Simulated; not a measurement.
## GdPd3: how far a computed U hangs on its recipe

Aim: a Hubbard U for Gd in GdPd3 from linear response, and how it converges.

Program: an electronic-structure code. Level of theory: functionals named at each step; plane waves, collinear spin, no spin–orbit coupling. Results are calculated unless marked as measured.

The database entry behind the starting cell differs from later determinations by our own check (about 0.3 % short), so it need not match the best structure at ambient conditions.

### Step 1. The starting structure

Symmetry: Pm-3m, No. 221, cubic system. Conventional cell: a = 4.080 Å, b = 4.080 Å, c = 4.080 Å, α = 90.00°, β = 90.00°, γ = 90.00°. Gd has 12 Pd at 2.88 Å nearest. Nearest to Pd lie 4 Gd at 2.88 Å and 8 Pd at 2.88 Å. Farther neighbours are not listed.

### Step 2. The magnetic state

The response depends on the magnetic state, so a state is chosen first, with a typed U.

3 starts were run under PBE with U = 6.12 eV on Gd f; the lowest per atom is taken, and its run is shown. Energies are taken at zero occupation width; by the printed free energies another start would be lowest, so the choice is not firm.

File input.yaml:

```yaml
crystal:
  lattice:
    - [4.08, 0.0, 0.0]
    - [0.0, 4.08, 0.0]
    - [0.0, 0.0, 4.08]
  atoms:
    - { symbol: Gd, position: [0.0, 0.0, 0.0], spin: 7.0 }
    - { symbol: Pd, position: [0.0, 0.5, 0.5] }
    - { symbol: Pd, position: [0.5, 0.0, 0.5] }
    - { symbol: Pd, position: [0.5, 0.5, 0.0] }
magnetization:
  spin_polarized: true
kpoints:
  mp_grid: { grid: [10, 10, 10] }
hamiltonian:
  xc: pbe
  hubbard: { sites: [{ species: Gd, l: f, u_eff: 6.12 }] }
scf:
  occupations: { method: fermi_dirac, width: 0.1 }
output:
  eigenvalues: true
```

Started as:

```console
dft run input.yaml --threads 2 --pin off --max-ram 5120MiB --backend cpu --events-out ev --progress --plain --runs-dir out
```

Numbers of over 12 decimals in the logs are rounded to 6 here.

Log:

```text
Gd: projections on atomic orbitals take those of the free atom [Kr 4d10] 4f7 5s2 5p6 5d1 6s2, of charge +0.00 (hamiltonian.pseudopotentials.projection_atoms); the dataset's partial waves leave at most 2.5e-4 of an orbital's norm unspanned inside its sphere
Pd: projections on atomic orbitals take those of the free atom [Ar 3d10] 4s2 4p6 4d10, of charge +0.00 (hamiltonian.pseudopotentials.projection_atoms); the dataset's partial waves leave at most 1.0e-5 of an orbital's norm unspanned inside its sphere
Engine: dft, aarch64-unknown-linux-gnu
Pseudopotentials: kind: paw
Pseudopotential: Gd, paw, valence charge 18, recommended cutoff 420 eV (normal), Gd.paw
Pseudopotential: Pd, paw, valence charge 18, recommended cutoff 420 eV (normal), Pd.paw
Functional definition: PBE
  parameter kappa = 0.804
  parameter beta = 0.066725
  exchange = pbe_x(kappa = kappa, mu = beta*pi^2/3)
  correlation = pbe_c(beta = beta)
Crystal: 4 atoms, lattice volume = 67.917 Å³
Basis set: ecut = 420 eV, 1357 PW (Γ)
Bands: 48, of which v1, the nominal top of the filled ones, is band 36 counted from 1 (35 counted from 0)
Symmetry: 48 space group operations
Space group: Pm-3m (ITA 221), of the structure as read, at distance tolerance 4.1e-5 Å
Magnetic group: BNS 221.92 (UNI 1594), of the structure as read, at distance tolerance 4.1e-5 Å
k-points: 56 of 1000
Non-local potential: Gd, projectors of the file, l = 0: 3, l = 1: 2, l = 2: 2, l = 3: 3
Non-local potential: Pd, projectors of the file, l = 0: 2, l = 1: 2, l = 2: 2, l = 3: 1
[...]
SCF converged after 11 iterations
Magnetization: 7.0983 μB (39.5491 up, 32.4509 down)
Absolute magnetization: 7.2767 μB (∫|ρ↑−ρ↓|, with the PAW one-centre terms)
Spin contamination: 0.0555 ħ² per cell (⟨S²⟩ above its minimum at these occupations)
Per-site moments (μB) at R_I (Å): [(7.027439, 1.190061), (-0.023362, 1.190061), (-0.023362, 1.190061), (-0.023362, 1.190061)]
Free energy (F): -30253.863140 eV
Harris-Foulkes:  -30253.863140 eV  (|F-HF|=7.95e-9)
Internal energy: -30253.813274 eV  (E = F + TS)
E sigma→0 (E₀):  -30253.838207 eV
Entropy (-TS):   -0.049866 eV (-12.467 meV/atom)
Fermi energy:    18.951741 eV
--- Per-component energies (eV) ---
  E_band       = -379.583405
  E_kinetic    = 1957.751098
  E_local      = -7171.301601  (includes V_loc(G=0)·N_el)
  E_nonlocal   = 936.330374
  E_hartree    = 2953.895879
  E_xc         = -744.721481
  E_vxc        = -894.944167  (∫ρ·V_xc dr)
  E_hubbard    = 0.133149  (on-site DFT+U / exact-exchange correction)
  E_vhub       = -21.274809  (the Hubbard potential's part of the band-sum identity)
  E_paw        = -17700.310143  (= ΣΔE_a)
  E_vpaw       = -1093.937662  (= ΣTr[D̂ρ^β])
  E_aug_tail   = 0.000555  (compensation charges beyond the density's cutoff)
  E_ewald      = -10485.591104
  E_smearing   = -0.049866  (= −TS)
  E_closure    = 0.000000  (closes the sum)
  Σ components = -30253.863140   (vs F -30253.863140, Δ=0.00e0)
--- Band table (eV; the first three rows and the last of 112) ---
  k-point 0 ↑: bands = [... 32 lower, 16.5667, 17.8772, 17.8772, 18.3937, 18.8550, 18.8550, 18.8550, 22.4457, ... 8 higher]
  k-point 1 ↑: bands = [... 32 lower, 16.6119, 17.8185, 17.8881, 18.3308, 18.6596, 18.6596, 18.8552, 21.5807, ... 8 higher]
  k-point 2 ↑: bands = [... 32 lower, 16.7355, 17.6554, 17.9096, 18.1519, 18.1723, 18.1723, 18.8557, 20.3594, ... 8 higher]
  k-point 55 ↓: bands = [... 32 lower, 21.4057, 21.4057, 21.4057, 21.7743, 21.7743, 21.7743, 23.1084, 23.1084, ... 8 higher]
Occupation matrices written to <dir>
```

Wall time 14 s (2 threads of Arm Neoverse V2, shared host); peak memory 0.66 GiB.

Reading the cycles: dr2 is the Hartree energy of the density residual (eV), the measure of convergence; HF is the Harris–Foulkes estimate of the energy, which meets the free energy F at convergence.

| start | atoms | final state | energy (meV an atom) |
| --- | --- | --- | --- |
| parallel + | 4 | ferromagnetic | 0.0 |
| compensated q=(0,0,1/2) +− | 8 | antiferromagnetic | 0.6 |
| compensated q=(1/2,1/2,1/2) +− | 8 | antiferromagnetic | 0.6 |

Spin moment in the sphere by atom:

| atom | spin moment in the sphere (μB) |
| --- | --- |
| Gd1 | 7.03 |
| Pd2 | -0.02 |
| Pd3 | -0.02 |
| Pd4 | -0.02 |

Spin density of the compensated q=(0,0,1/2) +− start:

Spin density in the ac plane at fractional y = 0.000, with atoms of Gd and Pd within 0.2 Å of it.

Ten even steps from '0' (-13 e/Å³) to '9' (14 e/Å³), each cell a mean:
```
87554444444557
55544444444455
55444444444445
44444444444444
44444444444444
44444444444444
44444444444444
44444444444444
44444444444444
44444444444444
23444444444443
01444444444431
12444444444432
44444444444444
44444444444444
44444444444444
44444444444444
44444444444444
44444444444444
44444444444444
44444444444444
55544444444455
76554444444556
98554444444568
```
Columns run along a (4.1 Å), rows up along c (8.2 Å). Atoms in or near the plane, at fractional coordinates: Gd at (0.00, 0.00), Gd at (0.00, 0.50), Pd at (0.50, 0.25), Pd at (0.50, 0.75).

### Step 3. PBE, one cell

The cheapest recipe shifts the site in the one cell.

input.yaml, the sections that differ from step 2:

```yaml
crystal:
  lattice:
    - [4.08, 0.0, 0.0]
    - [0.0, 4.08, 0.0]
    - [0.0, 0.0, 4.08]
  atoms:
    - { symbol: Gd, position: [0.0, 0.0, 0.0], spin: 7.7 }
    - { symbol: Pd, position: [0.0, 0.5, 0.5] }
    - { symbol: Pd, position: [0.5, 0.0, 0.5] }
    - { symbol: Pd, position: [0.5, 0.5, 0.0] }
kpoints:
  mp_grid: { grid: [7, 7, 7] }
hamiltonian:
  xc: pbe
  hubbard: { sites: [{ species: Gd, l: f, u_eff: linear-response }] }
# magnetization, scf, output: as in step 2
```

Log:

```text
[...]
davidson cushion auto → off  (block headroom 8 ≥ Hubbard manifold empty extent 4; pin scf.eigensolver.cushion to override)
LR-U cycle 1: input U_eff = [0.000] eV
Crystal: 4 atoms, lattice volume = 67.917 Å³
Basis set: ecut = 420 eV, 1357 PW (Γ)
Bands: 48, of which v1, the nominal top of the filled ones, is band 36 counted from 1 (35 counted from 0)
Symmetry: 48 space group operations
[...]
k-points: 20 of 343
[...]
Starting moments: Σ|m| = 7.7 μB on 1 of 4 sites
[...]
SCF iter   1: F=—  HF=-30292.536673 eV  |F-HF|=—  |Δ(HF+E_count)|=         —  Δρ=6.36e-1 (↑2.95e-1 ↓6.36e-1)  dr2=8.21e2  dr2_m=3.04e1  M=1.041 μB ∫|m|=1.468 μB  β_m=0.30  ethr=1.00e-1  ⟨swp⟩=5.5  Hψ=5226  notcnv=0
[...]
SCF iter  14: F=—  HF=-30245.750564 eV  |F-HF|=—  |Δ(HF+E_count)|=    1.35e0  Δρ=3.05e-2 (↑1.84e-2 ↓3.05e-2)  dr2=2.08e0  dr2_m=2.53e-2  M=7.040 μB ∫|m|=7.076 μB  β_m=0.30  ethr=3.50e-3  ⟨swp⟩=2.5  Hψ=3964  notcnv=0
[...]
spin-set hold released at iteration 14 (site moments contracting): the magnetisation degrees of freedom join the quasi-Newton model from the next iteration; the mixer history was flushed
SCF iter  15: F=—  HF=-30249.966014 eV  |F-HF|=—  |Δ(HF+E_count)|=    4.22e0  Δρ=1.26e-2 (↑4.40e-3 ↓1.26e-2)  dr2=2.69e-1  dr2_m=1.99e-2  M=7.049 μB ∫|m|=7.055 μB  β_m=0.65  ethr=2.89e-3  ⟨swp⟩=3.0  Hψ=4447  notcnv=0
[...]
SCF iter  28: F=-30254.102989 eV  HF=-30254.102989 eV  |F-HF|=0.00e0  |Δ(HF+E_count)|=  3.64e-12  Δρ=3.26e-8 (↑2.50e-8 ↓3.26e-8)  dr2=3.00e-12  dr2_m=2.21e-14  M=7.044 μB ∫|m|=7.057 μB  ethr=1.27e-12 (applied; sched 1.00e-12)  ⟨swp⟩=2.0  Hψ=3370  notcnv=0
SCF 1 converged in 28 iterations: F = -30254.102989 eV  dr2 = 3.00e-12
[...]
Starting moments: Σ|m| = 7.7 μB on 1 of 4 sites; this step starts from the density that it was given
[...]
SCF 2 converged in 9 iterations: F = -30254.013940 eV  dr2 = 3.97e-13
[...]
SCF 3 converged in 9 iterations: F = -30254.192047 eV  dr2 = 4.02e-13
LR-U cycle 1: largest |computed − input| of the U and V asked for = 4.8260 eV
LR-U result after 1 cycle(s), on one cell, whose images are shifted too, at d_alpha = 0.0125 eV:
  orbit [0]: n₀ = 7.1243, χ₀ = -0.0772 eV⁻¹, χ = -0.0562 eV⁻¹, U = 4.826 eV (written back: yes)
Signs of the perturbation — the screened responses to the two lie 0.34 % off their mean on orbit [0]
[...]
SCF 4 converged in 14 iterations: F = -30253.898938 eV  dr2 = 3.20e-9
[...]
SCF converged after 14 iterations
an eigenvalue changed by more than its tolerance at an iteration that met the thresholds in force, so the SCF went on 1 time: the last check found none over its tolerance
Magnetization: 7.0754 μB (39.5377 up, 32.4623 down)
Absolute magnetization: 7.2338 μB (∫|ρ↑−ρ↓|, with the PAW one-centre terms)
[...]
Per-site moments (μB) at R_I (Å): [(7.013399, 1.190061), (-0.021178, 1.190061), (-0.021178, 1.190061), (-0.021178, 1.190061)]
Free energy (F): -30253.898938 eV
[...]
Internal energy: -30253.856421 eV  (E = F + TS)
E sigma→0 (E₀):  -30253.877680 eV
Entropy (-TS):   -0.042517 eV (-10.629 meV/atom)
Fermi energy:    18.997082 eV
[...]
--- Band table (eV; the first three rows and the last of 40) ---
  k-point 0 ↑: bands = [... 32 lower, 16.5659, 17.8755, 17.8755, 18.3913, 18.8529, 18.8529, 18.8529, 22.4538, ... 8 higher]
  k-point 1 ↑: bands = [... 32 lower, 16.6570, 17.7581, 17.8968, 18.2643, 18.4745, 18.4745, 18.8533, 21.0782, ... 8 higher]
  k-point 2 ↑: bands = [... 32 lower, 16.8647, 17.4646, 17.6654, 17.6654, 17.8348, 18.0131, 18.8542, 19.2854, ... 8 higher]
  k-point 19 ↓: bands = [... 32 lower, 20.8873, 21.3291, 21.3291, 21.8385, 21.8385, 22.4154, 22.5019, 22.5148, ... 8 higher]
Occupation matrices written to <dir>
```

Elapsed: 25 s, on 2 threads; peak memory 0.5 GiB.

Bare and screened response, and U:

| site | electrons | χ₀ (1/eV) | χ (1/eV) | U (eV) |
| --- | --- | --- | --- | --- |
| Gd1 | 7.124 | -0.07719 | -0.05624 | 4.83 |

For Gd1 the on-site elements alone give 1/χ₀ − 1/χ = 4.83 eV, the inverses of the full matrices 4.83 eV, and the program reports 4.83 eV. The state, moments and gap printed next belong to the closing SCF at this U.

Read from the output:

| Property | Result |
| --- | --- |
| magnetization | 7.075 μB |
| final state | ferromagnetic |
| largest moment | 7.013 μB |

U on Gd is 4.83 eV. All images of the site are shifted together here, so the value is not converged.

### Step 4. PBE, q-mesh 2×2×2

A mesh of wavevectors stands for a supercell in which the shifted site is farther from its images.

input.yaml, the sections that differ from step 3:

```yaml
kpoints:
  mp_grid: { grid: [8, 8, 8] }
hamiltonian:
  xc: pbe
  hubbard:
    sites: [{ species: Gd, l: f, u_eff: linear-response }]
    lr: { qmesh: [2, 2, 2] }
# crystal, magnetization, scf, output: as in step 3
```

Log:

```text
[...]
LR-U cycle 1: input U_eff = [0.000] eV
Crystal: 4 atoms, lattice volume = 67.917 Å³
Basis set: ecut = 420 eV, 1357 PW (Γ)
Bands: 48, of which v1, the nominal top of the filled ones, is band 36 counted from 1 (35 counted from 0)
Symmetry: 48 space group operations
[...]
k-points: 35 of 512
[...]
Starting moments: Σ|m| = 7.7 μB on 1 of 4 sites
[...]
SCF iter   1: F=—  HF=-30292.533398 eV  |F-HF|=—  |Δ(HF+E_count)|=         —  Δρ=6.36e-1 (↑2.95e-1 ↓6.36e-1)  dr2=8.22e2  dr2_m=3.04e1  M=1.052 μB ∫|m|=1.466 μB  β_m=0.30  ethr=1.00e-1  ⟨swp⟩=5.6  Hψ=9159  notcnv=0
[...]
SCF iter  27: F=-30254.106131 eV  HF=-30254.106131 eV  |F-HF|=0.00e0  |Δ(HF+E_count)|=  2.18e-11  Δρ=9.36e-8 (↑5.27e-8 ↓9.36e-8)  dr2=9.57e-12  dr2_m=1.44e-12  M=7.040 μB ∫|m|=7.052 μB  ethr=1.27e-12 (applied; sched 1.00e-12)  ⟨swp⟩=2.2  Hψ=5915  notcnv=0
SCF 1 converged in 27 iterations: F = -30254.106131 eV  dr2 = 9.57e-12
[...]
LR-U reference ψ shed before the perturbed-orbit SCFs — 0.07 GiB of wavefunction and exchange-operator storage released
NSCF: frozen V_eff on 35 k-points
[...]
DFPT response loops at q = (0, 0, -0.5) (fractional): preconditioner auto → Kerker (q_TF=auto, 2.755 Å⁻¹) (partly filled bands, converged f_vac=0.000); β = 1.00, the filter's whole step (`scf.mixing.beta` (0.30) is not read by the response loops under this deck's `scf.mixing.preconditioner`; to damp them name `kerker` or `kerker_dos`, under which they read `scf.mixing.beta`, and type it under 1.00, their step now; both keys bind the ground state too); Broyden in place of MSR1
[...]
LR-U cycle 1: largest |computed − input| of the U and V asked for = 4.9469 eV
LR-U result after 1 cycle(s), on the 2×2×2 q mesh at shift [0, 0, 0]:
[...]
q = [0.0000, 0.0000, 0.0000], weight 0.1250: sites [0] shifted on 35 pairs of k-points with 48 bands, 7 passes, the loops' stops and last bands leave some 8.7e-6 eV⁻¹ in χ
[...]
SCF 2 converged in 14 iterations: F = -30253.898063 eV  dr2 = 1.55e-9
[...]
SCF converged after 14 iterations
[...]
Magnetization: 7.0585 μB (39.5293 up, 32.4707 down)
Absolute magnetization: 7.2264 μB (∫|ρ↑−ρ↓|, with the PAW one-centre terms)
[...]
Per-site moments (μB) at R_I (Å): [(7.011443, 1.190061), (-0.023725, 1.190061), (-0.023725, 1.190061), (-0.023725, 1.190061)]
Free energy (F): -30253.898063 eV
[...]
Internal energy: -30253.844559 eV  (E = F + TS)
E sigma→0 (E₀):  -30253.871311 eV
Entropy (-TS):   -0.053505 eV (-13.376 meV/atom)
Fermi energy:    18.893139 eV
[...]
--- Band table (eV; the first three rows and the last of 70) ---
  k-point 0 ↑: bands = [... 32 lower, 16.5578, 17.8677, 17.8677, 18.3810, 18.8427, 18.8427, 18.8427, 22.4487, ... 8 higher]
  k-point 1 ↑: bands = [... 32 lower, 16.6282, 17.7772, 17.8845, 18.2835, 18.5472, 18.5472, 18.8430, 21.2927, ... 8 higher]
  k-point 2 ↑: bands = [... 32 lower, 16.8054, 17.5386, 17.8688, 17.8688, 17.8877, 18.0377, 18.8437, 19.7281, ... 8 higher]
  k-point 34 ↓: bands = [... 32 lower, 21.3600, 21.3600, 21.3600, 21.7675, 21.7675, 21.7675, 22.5582, 22.5582, ... 8 higher]
Occupation matrices written to <dir>
```

The job ended after 2.9 min (2 threads; peak memory 1 GiB).

Site by site:

| site | electrons | χ₀ (1/eV) | χ (1/eV) | U (eV) |
| --- | --- | --- | --- | --- |
| Gd1 | 7.125 | -0.07774 | -0.05614 | 4.95 |

For Gd1 the on-site elements alone give 1/χ₀ − 1/χ = 4.95 eV, the inverses of the full matrices 4.95 eV, and the program reports 4.95 eV. The state, moments and gap printed next belong to the closing SCF at this U.

This step gave:

| Property | Result |
| --- | --- |
| magnetization | 7.059 μB |
| final state | ferromagnetic |
| largest moment | 7.011 μB |

U on Gd is 4.95 eV here against 4.83 eV (+3 %) in the run that differs in the way the response is sampled and in its k-mesh (PBE, one cell), at 7.2 times its CPU time. Only one of the two values carries the program's interpolation, which is part of the difference.

### Step 5. PBE, one cell

This input is changed on purpose, to see how the response run answers a poor choice.

input.yaml, the sections that differ from step 4:

```yaml
kpoints:
  mp_grid: { grid: [10, 10, 10] }
hamiltonian:
  xc: pbe
  hubbard:
    sites: [{ species: Gd, l: f, u_eff: linear-response }]
    lr: { d_alpha: 1.0 }
scf:
  occupations: { method: fermi_dirac, width: 0.1 }
  max_iter: 100
# crystal, magnetization, output: as in step 4
```

Log:

```text
[...]
LR-U cycle 1: input U_eff = [0.000] eV
Crystal: 4 atoms, lattice volume = 67.917 Å³
Basis set: ecut = 420 eV, 1357 PW (Γ)
Bands: 48, of which v1, the nominal top of the filled ones, is band 36 counted from 1 (35 counted from 0)
Symmetry: 48 space group operations
[...]
k-points: 56 of 1000
[...]
k-point 1 ↑: bands = [... 32 lower, 16.6078, 17.8129, 17.8826, 18.3248, 18.6538, 18.6538, 18.8489, 21.5815, ... 8 higher]
  k-point 2 ↑: bands = [... 32 lower, 16.7322, 17.6500, 17.9050, 18.1461, 18.1674, 18.1674, 18.8494, 20.3593, ... 8 higher]
  k-point 55 ↓: bands = [... 32 lower, 21.3706, 21.3706, 21.3706, 21.7738, 21.7738, 21.7738, 22.5694, 22.5694, ... 8 higher]
Occupation matrices written to <dir>
[key lines of the parts left out:]
Converged-ψ floor refinement (derivative, response, wavefunction or occupation consumer): ⟨swp⟩=2.1  Hψ=9448  notcnv=0
SCF converged after 14 iterations
Magnetization: 7.0959 μB (39.5480 up, 32.4520 down)
Free energy (F): -30253.890547 eV
Fermi energy:    18.948901 eV
```

It took 2 min on 2 threads; peak memory 0.69 GiB; 3.8 min of CPU time.

The SCF loop closed, but a setting was changed on purpose, so the numbers serve as a test and not as the result.

The fault put into the input: a perturbation far outside the linear range.

It printed U = 4.97 eV for Gd, from a second pass in which the program cut the shift to 0.25 eV.

### Step 6. PBE, shifted q-mesh 2×2×2

A mesh of wavevectors stands for a supercell in which the shifted site is farther from its images; shifted off q = 0, it leaves out the wavevector at which all images move together.

input.yaml, the sections that differ from step 5:

```yaml
kpoints:
  mp_grid: { grid: [8, 8, 8] }
hamiltonian:
  xc: pbe
  hubbard:
    sites: [{ species: Gd, l: f, u_eff: linear-response }]
    lr: { qmesh: [2, 2, 2], qmesh_shift: [0.5, 0.5, 0.5] }
scf:
  occupations: { method: fermi_dirac, width: 0.1 }
# crystal, magnetization, output: as in step 5
```

Log:

```text
[...]
LR-U cycle 1: input U_eff = [0.000] eV
Crystal: 4 atoms, lattice volume = 67.917 Å³
Basis set: ecut = 420 eV, 1357 PW (Γ)
Bands: 48, of which v1, the nominal top of the filled ones, is band 36 counted from 1 (35 counted from 0)
Symmetry: 48 space group operations
[...]
k-points: 35 of 512
[...]
Starting moments: Σ|m| = 7.7 μB on 1 of 4 sites
[...]
k-point 1 ↑: bands = [... 32 lower, 16.6282, 17.7772, 17.8845, 18.2835, 18.5472, 18.5472, 18.8430, 21.2927, ... 8 higher]
  k-point 2 ↑: bands = [... 32 lower, 16.8054, 17.5386, 17.8688, 17.8688, 17.8877, 18.0377, 18.8437, 19.7281, ... 8 higher]
  k-point 34 ↓: bands = [... 32 lower, 21.3600, 21.3600, 21.3600, 21.7675, 21.7675, 21.7675, 22.5587, 22.5587, ... 8 higher]
Occupation matrices written to <dir>
[key lines of the parts left out:]
SCF converged after 14 iterations
Magnetization: 7.0585 μB (39.5293 up, 32.4707 down)
Free energy (F): -30253.898033 eV
Fermi energy:    18.893143 eV
```

Run time: 2 min. Hardware: 2 threads; peak memory 1.3 GiB; 3.8 min of CPU time.

Site by site:

| site | electrons | χ₀ (1/eV) | χ (1/eV) | U (eV) |
| --- | --- | --- | --- | --- |
| Gd1 | 7.125 | -0.07774 | -0.05614 | 4.95 |

For Gd1 the on-site elements alone give 1/χ₀ − 1/χ = 4.95 eV, the inverses of the full matrices 4.95 eV, and the program reports 4.95 eV. The state, moments and gap printed next belong to the closing SCF at this U.

This step gave:

- magnetization: 7.059 μB
- final state: ferromagnetic
- largest moment: 7.011 μB

U on Gd is 4.95 eV here against 4.95 eV (+0.0 %) in the run that differs in the way the response is sampled alone (PBE, q-mesh 2×2×2), at 0.67 times its CPU time. Only one of the two values carries the program's interpolation, which is part of the difference.

[end of part 1 of 2]

[Logs and program files are shortened in this print: banners, set-up blocks, solver, clock and traceback lines can be left out without a mark of their own.]

[Logs are printed without paths, hosts, clocks, repeated set-up lines and the standing remarks that a program may print on its own settings, such as how far it seeks lower states.]

[Hosts, paths, dates, database ids (printed as entryN), source tags and the programs' standing remarks are cut or masked in the printed files.]

[Where a cell is said to come from a database of computed structures, the database is the Materials Project.]
